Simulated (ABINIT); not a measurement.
# Beyond one shot: Diamond (Fd-3m, 2 atoms a cell), part 2 of 3

How far does self-consistency move the gap of Diamond (Fd-3m, 2 atoms a cell)?

ABINIT 10.8.3; LDA and many-body steps on it, plane waves. Known limits of the many-body steps: not at the basis limit; coarse k mesh.

So far. Step 5 (evGW0, cycle 1): Against G0W0 in ABINIT (6×6×6 mesh, 33 bands, screening to 130.6 eV, Godby-Needs plasmon pole), the gap moves by +0.261 eV. This first cycle still uses the starting levels; it takes the full correction, at all points of the mesh, and its linearised value is 5.519 eV. Step 6 (evGW0, cycle 2): Against the cycle before, the gap moves by −0.107 eV.

## Step 7: evGW0, cycle 3

Level of this step: evGW0 on LDA, plane waves, norm-conserving pseudopotentials (ABINIT).

The input, run.abi:

```
acell 3*1.0 Angstrom
rprim 
  -0.000000000000 1.783370000000 1.783370000000
  1.783370000000 0.000000000000 1.783370000000
  1.783370000000 1.783370000000 0.000000000000
ntypat 1
znucl 6
natom 2
typat 1 1
xred 
  -0.000000000000 0.000000000000 -0.000000000000
  0.250000000000 0.250000000000 0.250000000000
pp_dirpath "pseudos"
pseudos "C.upf"
ecut 37
ngkpt 6 6 6
nshiftk 1
shiftk 0 0 0
kptopt 1
chksymbreak 0
istwfk *1
occopt 1
irdwfk 1
optdriver 4
nband 33
gwcalctyp 10
ecutsigx 37
symsigma 1
nkptgw 16
kptgw 
  0.0000000000 0.0000000000 0.0000000000
  0.1666666667 0.0000000000 0.0000000000
  0.3333333333 0.0000000000 0.0000000000
  0.5000000000 0.0000000000 0.0000000000
  0.1666666667 0.1666666667 0.0000000000
  0.3333333333 0.1666666667 0.0000000000
  0.5000000000 0.1666666667 0.0000000000
  -0.3333333333 0.1666666667 0.0000000000
  -0.1666666667 0.1666666667 0.0000000000
  0.3333333333 0.3333333333 0.0000000000
  0.5000000000 0.3333333333 0.0000000000
  -0.3333333333 0.3333333333 0.0000000000
  0.5000000000 0.5000000000 0.0000000000
  0.5000000000 0.3333333333 0.1666666667
  -0.3333333333 0.3333333333 0.1666666667
  -0.3333333333 0.5000000000 0.1666666667
bdgw 
  1 8
  1 8
  1 8
  1 8
  1 8
  1 8
  1 8
  1 8
  1 8
  1 8
  1 8
  1 8
  1 8
  1 8
  1 8
  1 8
ecuteps 4.8
irdscr 1
ppmodel 1
irdqps 1
indata_prefix "in"
outdata_prefix "out"
tmpdata_prefix "tmp"
```

Run with:

```bash
> OMP_NUM_THREADS=1 mpirun -n 4 abinit run.abi > log
```

What it wrote:

```text
.Version 10.8.3 of ABINIT. v10.8.2 released Aug 2026.

 Symmetries : space group Fd -3 m (#227); Bravais cF (face-center cubic)
[... echo of the input left out ...]
== DATASET  1 ==================================================================
-   mpi_nproc: 4, omp_nthreads: 1 (-1 if OMP is not activated)

--- !DatasetInfo
iteration_state: {dtset: 1, }
dimensions: {natom: 2, nkpt: 16, mband: 33, nsppol: 1, nspinor: 1, nspden: 1, mpw: 869, }
cutoff_energies: {ecut:  37.0, pawecutdg:  -1.0, }
[...]
.  kptgw no:  3; Maximum DeltaE = (   0.007  -0.011) for band index:  8
[...]
.  kptgw no: 15; Maximum DeltaE = (  -0.019  -0.003) for band index:  1
.  kptgw no: 16; Maximum DeltaE = (   0.017  -0.001) for band index:  8

== END DATASET(S) ==============================================================
================================================================================

 -outvars: echo values of variables after computation  --------
           etotal      0.0000000000E+00
            nband          33
             nkpt          16
          spgroup         227
 [... the other variables as echoed above ...]

 Calculation completed.
```

Run time: 19 s. Hardware: 4 MPI ranks of Intel Xeon Platinum 8488C (Sapphire Rapids), shared host; peak memory 0.68 GiB.

Numbers from this step:

```
quasiparticle gap on the mesh                         : 5.679 eV
gap of the density functional on the mesh             : 4.162 eV
k of the valence top                                  : 0, 0, 0
k of the conduction bottom                            : 0.3333, 0.3333, 0
least direct quasiparticle gap on the computed points : 7.481 eV
```

Against the cycle before, the gap moves by +0.006 eV.

## Step 8: Screening, 6×6×6 mesh, 33 bands, screening to 130.6 eV

This step: RPA screening on LDA, plane waves, norm-conserving pseudopotentials.

The input, run.abi:

```
acell 3*1.0 Angstrom
rprim 
  -0.000000000000 1.783370000000 1.783370000000
  1.783370000000 0.000000000000 1.783370000000
  1.783370000000 1.783370000000 0.000000000000
ntypat 1
znucl 6
natom 2
typat 1 1
xred 
  -0.000000000000 0.000000000000 -0.000000000000
  0.250000000000 0.250000000000 0.250000000000
pp_dirpath "pseudos"
pseudos "C.upf"
ecut 37
ngkpt 6 6 6
nshiftk 1
shiftk 0 0 0
kptopt 1
chksymbreak 0
istwfk *1
occopt 1
irdwfk 1
optdriver 3
nband 33
ecuteps 4.8
inclvkb 2
awtr 1
symchi 1
gwcalctyp 10
mbpt_sciss 2.133 eV
nqptdm 1
qptdm 
  0 0 0
indata_prefix "in"
outdata_prefix "out"
tmpdata_prefix "tmp"
```

What it wrote:

```text
.Version 10.8.3 of ABINIT. v10.8.2 released Aug 2026.

 Symmetries : space group Fd -3 m (#227); Bravais cF (face-center cubic)
[... echo of the input left out ...]
== DATASET  1 ==================================================================
-   mpi_nproc: 4, omp_nthreads: 1 (-1 if OMP is not activated)

--- !DatasetInfo
iteration_state: {dtset: 1, }
dimensions: {natom: 2, nkpt: 16, mband: 33, nsppol: 1, nspinor: 1, nspden: 1, mpw: 869, }
cutoff_energies: {ecut:  37.0, pawecutdg:  -1.0, }
electrons: {nelect:   8.00000000E+00, charge:   0.00000000E+00, occopt:   1.00000000E+00, tsmear:   1.00000000E-02, }

 SCREENING: Calculation of the susceptibility and dielectric matrices

 Based on a program developped by R.W. Godby, V. Olevano, G. Onida, and L. Reining.
 Incorporated in ABINIT by V. Olevano, G.-M. Rignanese, and M. Torrent.
.Using double precision arithmetic ; gwpc =  8

[... cell and pseudopotentials left out ...]
--------------------------------------------------------------------------------

 ==== K-mesh for the wavefunctions ====
 Number of points in the irreducible wedge :    16
[... list of points left out ...]
 Together with 48 symmetry operations and time-reversal symmetry
 yields   216 points in the full Brillouin Zone.

 ==== Q-mesh for the screening function ====
 Number of points in the irreducible wedge :    16
[... list of points left out ...]
 Together with 48 symmetry operations and time-reversal symmetry
 yields   216 points in the full Brillouin Zone.

 setmesh: FFT mesh size selected  =    20x   20x   20
          total number of points  =         8000

 vcoul_init : cutoff-mode = AUXILIARY_FUNCTION
 q-points for optical limit:   1
     1)      0.000010    0.000020    0.000030

 Dielectric matrix will be calculated only for some
 selected q points provided by the user through the input variables
 nqptdm and qptdm

- screening: taking advantage of time-reversal symmetry
- Maximum band index for partially occupied states nbvw = 4
- Remaining bands to be divided among processors   nbcw = 29
- Number of bands treated by each node ~7

 rdqps: reading QP wavefunctions of the previous step
        looking for file in_QPS
 file not found, 1st iteration initialized with KS eigenelements

 screening : performing a first self-consistency
 update of the energies in W by a scissor operator
 applying a scissor operator of [eV] :   2.133

 Number of electrons calculated from density =    8.0000; Expected =    8.0000
 average of density, n =  0.104505
 r_s =    1.3170
 omega_plasma =   31.1835 [eV]

 calculating chi0 at frequencies [eV] :
  1    0.000000E+00    0.000000E+00
  2    0.000000E+00    3.118352E+01

--------------------------------------------------------------------------------
  q-point number  1        q = ( 0.000000, 0.000000, 0.000000) [r.l.u.]
--------------------------------------------------------------------------------
[... chi0 elements left out ...]
 For q-point:  0.000010 0.000020 0.000030
  dielectric constant =   5.0751
  dielectric constant without local fields =   5.3564

  Average fulfillment of the sum rule on Im[epsilon] for q-point    1 :     75.38  [%]
[... wings left out ...]
== END DATASET(S) ==============================================================
================================================================================

 -outvars: echo values of variables after computation  --------
           etotal      0.0000000000E+00
            nband          33
             nkpt          16
          spgroup         227
 [... the other variables as echoed above ...]

 Calculation completed.
```

Wall time 1.5 s (4 MPI ranks); peak memory 0.1 GiB.

This step gave:

- ε∞ with local fields, on this mesh, along the program's q direction: 5.075
- the same without local fields: 5.356
- plasma frequency: 31.18 eV
- plane waves in the screening matrix: 51

This screening uses the functional's bands under a rigid shift, the mean opening of the cycle before.

## Step 9: Screening, 6×6×6 mesh, 33 bands, screening to 130.6 eV

This step: RPA screening on LDA from quasiparticle energies, plane waves, norm-conserving pseudopotentials.

run.abi: that of step 8 with these lines changed.

```diff
@@ -29,7 +29,21 @@
 symchi 1
+irdqps 1
 gwcalctyp 10
-mbpt_sciss 2.133 eV
-nqptdm 1
+nqptdm 15
 qptdm 
-  0 0 0
+  0.1666666667 0.0000000000 0.0000000000
+  0.3333333333 0.0000000000 0.0000000000
+  0.5000000000 0.0000000000 0.0000000000
+  0.1666666667 0.1666666667 0.0000000000
+  0.3333333333 0.1666666667 0.0000000000
+  0.5000000000 0.1666666667 0.0000000000
+  -0.3333333333 0.1666666667 0.0000000000
+  -0.1666666667 0.1666666667 0.0000000000
+  0.3333333333 0.3333333333 0.0000000000
+  0.5000000000 0.3333333333 0.0000000000
+  -0.3333333333 0.3333333333 0.0000000000
+  0.5000000000 0.5000000000 0.0000000000
+  0.5000000000 0.3333333333 0.1666666667
+  -0.3333333333 0.3333333333 0.1666666667
+  -0.3333333333 0.5000000000 0.1666666667
 indata_prefix "in"
```

The input, mrgscr.stdin:

```
2
merged
q0_SCR
out_SCR
1
```

Run with:

```bash
> OMP_NUM_THREADS=1 mpirun -n 4 abinit run.abi > log; mrgscr < mrgscr.stdin
```

What it wrote:

```text
.Version 10.8.3 of ABINIT. v10.8.2 released Aug 2026.

 Symmetries : space group Fd -3 m (#227); Bravais cF (face-center cubic)
[... echo of the input left out ...]
== DATASET  1 ==================================================================
-   mpi_nproc: 4, omp_nthreads: 1 (-1 if OMP is not activated)

--- !DatasetInfo
iteration_state: {dtset: 1, }
dimensions: {natom: 2, nkpt: 16, mband: 33, nsppol: 1, nspinor: 1, nspden: 1, mpw: 869, }
cutoff_energies: {ecut:  37.0, pawecutdg:  -1.0, }
[...]
q-point number  1        q = ( 0.166667, 0.000000, 0.000000) [r.l.u.]
--------------------------------------------------------------------------------
[... chi0 elements left out ...]
  Average fulfillment of the sum rule on Im[epsilon] for q-point    2 :    102.80  [%]

--------------------------------------------------------------------------------
  q-point number  2        q = ( 0.333333, 0.000000, 0.000000) [r.l.u.]
--------------------------------------------------------------------------------
[... chi0 elements left out ...]
  Average fulfillment of the sum rule on Im[epsilon] for q-point    3 :     92.83  [%]

 [... 13 further q-points ...]
```

Run time: 4.1 s. Hardware: 4 MPI ranks; peak memory 0.39 GiB; 16 s of CPU time.

This step gave:

```yaml
plasma_frequency: 31.18 eV
plane_waves_in_the_screening_matrix: 51
```

This screening reads the quasiparticle levels of the cycle before.

## Step 10: evGW, cycle 1

This step: evGW on LDA, plane waves, norm-conserving pseudopotentials.

run.abi: that of step 9 with these lines changed.

```diff
@@ -23,12 +23,10 @@
 irdwfk 1
-optdriver 3
+optdriver 4
 nband 33
-ecuteps 4.8
-inclvkb 2
-awtr 1
-symchi 1
-irdqps 1
 gwcalctyp 10
-nqptdm 15
-qptdm 
+ecutsigx 37
+symsigma 1
+nkptgw 16
+kptgw 
+  0.0000000000 0.0000000000 0.0000000000
   0.1666666667 0.0000000000 0.0000000000
@@ -48,2 +46,23 @@
   -0.3333333333 0.5000000000 0.1666666667
+bdgw 
+  1 8
+  1 8
+  1 8
+  1 8
+  1 8
+  1 8
+  1 8
+  1 8
+  1 8
+  1 8
+  1 8
+  1 8
+  1 8
+  1 8
+  1 8
+  1 8
+ecuteps 4.8
+irdscr 1
+ppmodel 1
+irdqps 1
 indata_prefix "in"
```

Run with:

```bash
> OMP_NUM_THREADS=1 mpirun -n 4 abinit run.abi > log
```

What it wrote:

```text
.Version 10.8.3 of ABINIT. v10.8.2 released Aug 2026.

 Symmetries : space group Fd -3 m (#227); Bravais cF (face-center cubic)
[... echo of the input left out ...]
== DATASET  1 ==================================================================
-   mpi_nproc: 4, omp_nthreads: 1 (-1 if OMP is not activated)

--- !DatasetInfo
iteration_state: {dtset: 1, }
dimensions: {natom: 2, nkpt: 16, mband: 33, nsppol: 1, nspinor: 1, nspden: 1, mpw: 869, }
cutoff_energies: {ecut:  37.0, pawecutdg:  -1.0, }
[...]
.  kptgw no:  3; Maximum DeltaE = (  -0.332  -0.000) for band index:  1
[...]
.  kptgw no: 15; Maximum DeltaE = (  -0.304  -0.000) for band index:  1
.  kptgw no: 16; Maximum DeltaE = (  -0.271   0.001) for band index:  1

== END DATASET(S) ==============================================================
================================================================================

 -outvars: echo values of variables after computation  --------
           etotal      0.0000000000E+00
            nband          33
             nkpt          16
          spgroup         227
 [... the other variables as echoed above ...]

 Calculation completed.
```

The job ended after 19 s (4 MPI ranks; peak memory 0.68 GiB).

Numbers from this step:

| Quantity | Value |
| --- | --- |
| quasiparticle gap on the mesh | 5.916 eV |
| gap of the density functional on the mesh | 4.162 eV |
| k of the valence top | 0, 0, 0 |
| k of the conduction bottom | 0.3333, 0.3333, 0 |
| least direct quasiparticle gap on the computed points | 7.729 eV |

Against G0W0 in ABINIT (6×6×6 mesh, 33 bands, screening to 130.6 eV, Godby-Needs plasmon pole), the gap moves by +0.397 eV.

## Step 11: Screening, 6×6×6 mesh, 33 bands, screening to 130.6 eV

This step: RPA screening on LDA, plane waves, norm-conserving pseudopotentials.

The input, run.abi:

```
acell 3*1.0 Angstrom
rprim 
  -0.000000000000 1.783370000000 1.783370000000
  1.783370000000 0.000000000000 1.783370000000
  1.783370000000 1.783370000000 0.000000000000
ntypat 1
znucl 6
natom 2
typat 1 1
xred 
  -0.000000000000 0.000000000000 -0.000000000000
  0.250000000000 0.250000000000 0.250000000000
pp_dirpath "pseudos"
pseudos "C.upf"
ecut 37
ngkpt 6 6 6
nshiftk 1
shiftk 0 0 0
kptopt 1
chksymbreak 0
istwfk *1
occopt 1
irdwfk 1
optdriver 3
nband 33
ecuteps 4.8
inclvkb 2
awtr 1
symchi 1
gwcalctyp 10
mbpt_sciss 2.449 eV
nqptdm 1
qptdm 
  0 0 0
indata_prefix "in"
outdata_prefix "out"
tmpdata_prefix "tmp"
```

What it wrote:

```text
.Version 10.8.3 of ABINIT. v10.8.2 released Aug 2026.

 Symmetries : space group Fd -3 m (#227); Bravais cF (face-center cubic)
[... echo of the input left out ...]
== DATASET  1 ==================================================================
-   mpi_nproc: 4, omp_nthreads: 1 (-1 if OMP is not activated)

--- !DatasetInfo
iteration_state: {dtset: 1, }
dimensions: {natom: 2, nkpt: 16, mband: 33, nsppol: 1, nspinor: 1, nspden: 1, mpw: 869, }
cutoff_energies: {ecut:  37.0, pawecutdg:  -1.0, }
[...]
[... chi0 elements left out ...]
 For q-point:  0.000010 0.000020 0.000030
  dielectric constant =   4.9829
  dielectric constant without local fields =   5.2535

  Average fulfillment of the sum rule on Im[epsilon] for q-point    1 :     75.87  [%]
[... wings left out ...]
== END DATASET(S) ==============================================================
================================================================================

 -outvars: echo values of variables after computation  --------
           etotal      0.0000000000E+00
            nband          33
             nkpt          16
          spgroup         227
 [... the other variables as echoed above ...]

 Calculation completed.
```

It took 1.6 s on 4 MPI ranks; peak memory 0.1 GiB; 5.6 s of CPU time.

This step gave:

```yaml
eps_infinity_with_local_fields_on_this_mesh_along_the_program_s_q_direction: 4.983
the_same_without_local_fields: 5.253
plasma_frequency: 31.18 eV
plane_waves_in_the_screening_matrix: 51
```

This screening uses the functional's bands under a rigid shift, the mean opening of the cycle before.

## Step 12: Screening, 6×6×6 mesh, 33 bands, screening to 130.6 eV

This step: RPA screening on LDA from quasiparticle energies, plane waves, norm-conserving pseudopotentials.

run.abi: that of step 11 with these lines changed.

```diff
@@ -29,7 +29,21 @@
 symchi 1
+irdqps 1
 gwcalctyp 10
-mbpt_sciss 2.449 eV
-nqptdm 1
+nqptdm 15
 qptdm 
-  0 0 0
+  0.1666666667 0.0000000000 0.0000000000
+  0.3333333333 0.0000000000 0.0000000000
+  0.5000000000 0.0000000000 0.0000000000
+  0.1666666667 0.1666666667 0.0000000000
+  0.3333333333 0.1666666667 0.0000000000
+  0.5000000000 0.1666666667 0.0000000000
+  -0.3333333333 0.1666666667 0.0000000000
+  -0.1666666667 0.1666666667 0.0000000000
+  0.3333333333 0.3333333333 0.0000000000
+  0.5000000000 0.3333333333 0.0000000000
+  -0.3333333333 0.3333333333 0.0000000000
+  0.5000000000 0.5000000000 0.0000000000
+  0.5000000000 0.3333333333 0.1666666667
+  -0.3333333333 0.3333333333 0.1666666667
+  -0.3333333333 0.5000000000 0.1666666667
 indata_prefix "in"
```

mrgscr.stdin is that of step 9.

Run with:

```bash
> OMP_NUM_THREADS=1 mpirun -n 4 abinit run.abi > log; mrgscr < mrgscr.stdin
```

What it wrote:

```text
.Version 10.8.3 of ABINIT. v10.8.2 released Aug 2026.

 Symmetries : space group Fd -3 m (#227); Bravais cF (face-center cubic)
[... echo of the input left out ...]
== DATASET  1 ==================================================================
-   mpi_nproc: 4, omp_nthreads: 1 (-1 if OMP is not activated)

--- !DatasetInfo
iteration_state: {dtset: 1, }
dimensions: {natom: 2, nkpt: 16, mband: 33, nsppol: 1, nspinor: 1, nspden: 1, mpw: 869, }
cutoff_energies: {ecut:  37.0, pawecutdg:  -1.0, }
[...]
q-point number  1        q = ( 0.166667, 0.000000, 0.000000) [r.l.u.]
--------------------------------------------------------------------------------
[... chi0 elements left out ...]
  Average fulfillment of the sum rule on Im[epsilon] for q-point    2 :    104.53  [%]

--------------------------------------------------------------------------------
  q-point number  2        q = ( 0.333333, 0.000000, 0.000000) [r.l.u.]
--------------------------------------------------------------------------------
[... chi0 elements left out ...]
  Average fulfillment of the sum rule on Im[epsilon] for q-point    3 :     94.00  [%]

 [... 13 further q-points ...]
```

It took 4 s on 4 MPI ranks; peak memory 0.39 GiB.

This step gave:

| Property | Result |
| --- | --- |
| plasma frequency | 31.18 eV |
| plane waves in the screening matrix | 51 |

This screening reads the quasiparticle levels of the cycle before.

## Step 13: evGW, cycle 2

This step: evGW on LDA, plane waves, norm-conserving pseudopotentials.

run.abi: that of step 12 with these lines changed.

```diff
@@ -23,12 +23,10 @@
 irdwfk 1
-optdriver 3
+optdriver 4
 nband 33
-ecuteps 4.8
-inclvkb 2
-awtr 1
-symchi 1
-irdqps 1
 gwcalctyp 10
-nqptdm 15
-qptdm 
+ecutsigx 37
+symsigma 1
+nkptgw 16
+kptgw 
+  0.0000000000 0.0000000000 0.0000000000
   0.1666666667 0.0000000000 0.0000000000
@@ -48,2 +46,23 @@
   -0.3333333333 0.5000000000 0.1666666667
+bdgw 
+  1 8
+  1 8
+  1 8
+  1 8
+  1 8
+  1 8
+  1 8
+  1 8
+  1 8
+  1 8
+  1 8
+  1 8
+  1 8
+  1 8
+  1 8
+  1 8
+ecuteps 4.8
+irdscr 1
+ppmodel 1
+irdqps 1
 indata_prefix "in"
```

Run with:

```bash
> OMP_NUM_THREADS=1 mpirun -n 4 abinit run.abi > log
```

What it wrote:

```text
.Version 10.8.3 of ABINIT. v10.8.2 released Aug 2026.

 Symmetries : space group Fd -3 m (#227); Bravais cF (face-center cubic)
[... echo of the input left out ...]
== DATASET  1 ==================================================================
-   mpi_nproc: 4, omp_nthreads: 1 (-1 if OMP is not activated)

--- !DatasetInfo
iteration_state: {dtset: 1, }
dimensions: {natom: 2, nkpt: 16, mband: 33, nsppol: 1, nspinor: 1, nspden: 1, mpw: 869, }
cutoff_energies: {ecut:  37.0, pawecutdg:  -1.0, }
[...]
.  kptgw no:  3; Maximum DeltaE = (  -0.045   0.002) for band index:  1
[...]
.  kptgw no: 15; Maximum DeltaE = (  -0.036  -0.001) for band index:  1
.  kptgw no: 16; Maximum DeltaE = (  -0.027   0.000) for band index:  1

== END DATASET(S) ==============================================================
================================================================================

 -outvars: echo values of variables after computation  --------
           etotal      0.0000000000E+00
            nband          33
             nkpt          16
          spgroup         227
 [... the other variables as echoed above ...]

 Calculation completed.
```

Wall time 19 s (4 MPI ranks); peak memory 0.68 GiB.

Numbers from this step:

| Quantity | Value |
| --- | --- |
| quasiparticle gap on the mesh | 5.938 eV |
| gap of the density functional on the mesh | 4.162 eV |
| k of the valence top | 0, 0, 0 |
| k of the conduction bottom | 0.3333, 0.3333, 0 |
| least direct quasiparticle gap on the computed points | 7.752 eV |

Against the cycle before, the gap moves by +0.022 eV.

(Continued in part 3 of 3.)

[Paths, hosts, dates, memory and timing lines, banners, echoed tables and standing remarks are left out of the program output.]

[Logs are printed without paths, hosts, clocks, repeated set-up lines and the standing remarks that a program may print on its own settings, such as how far it seeks lower states.]

[Runs of the session that timed out or met a known fault of the program may be left out.]

[Hosts, paths, dates, database ids (printed as entryN), source tags and the programs' standing remarks are cut or masked in the printed files.]

[G0W0 gaps are taken among the corrected bands and points alone; a level outside them can change the order at an edge.]

[Where the unnamed code stands beside ABINIT at settings called matched, ABINIT's density can come from a denser mesh and the files from another edition; pairs whose starting gaps differed by over 0.03 eV were left out, so agreement reads better than it is.]
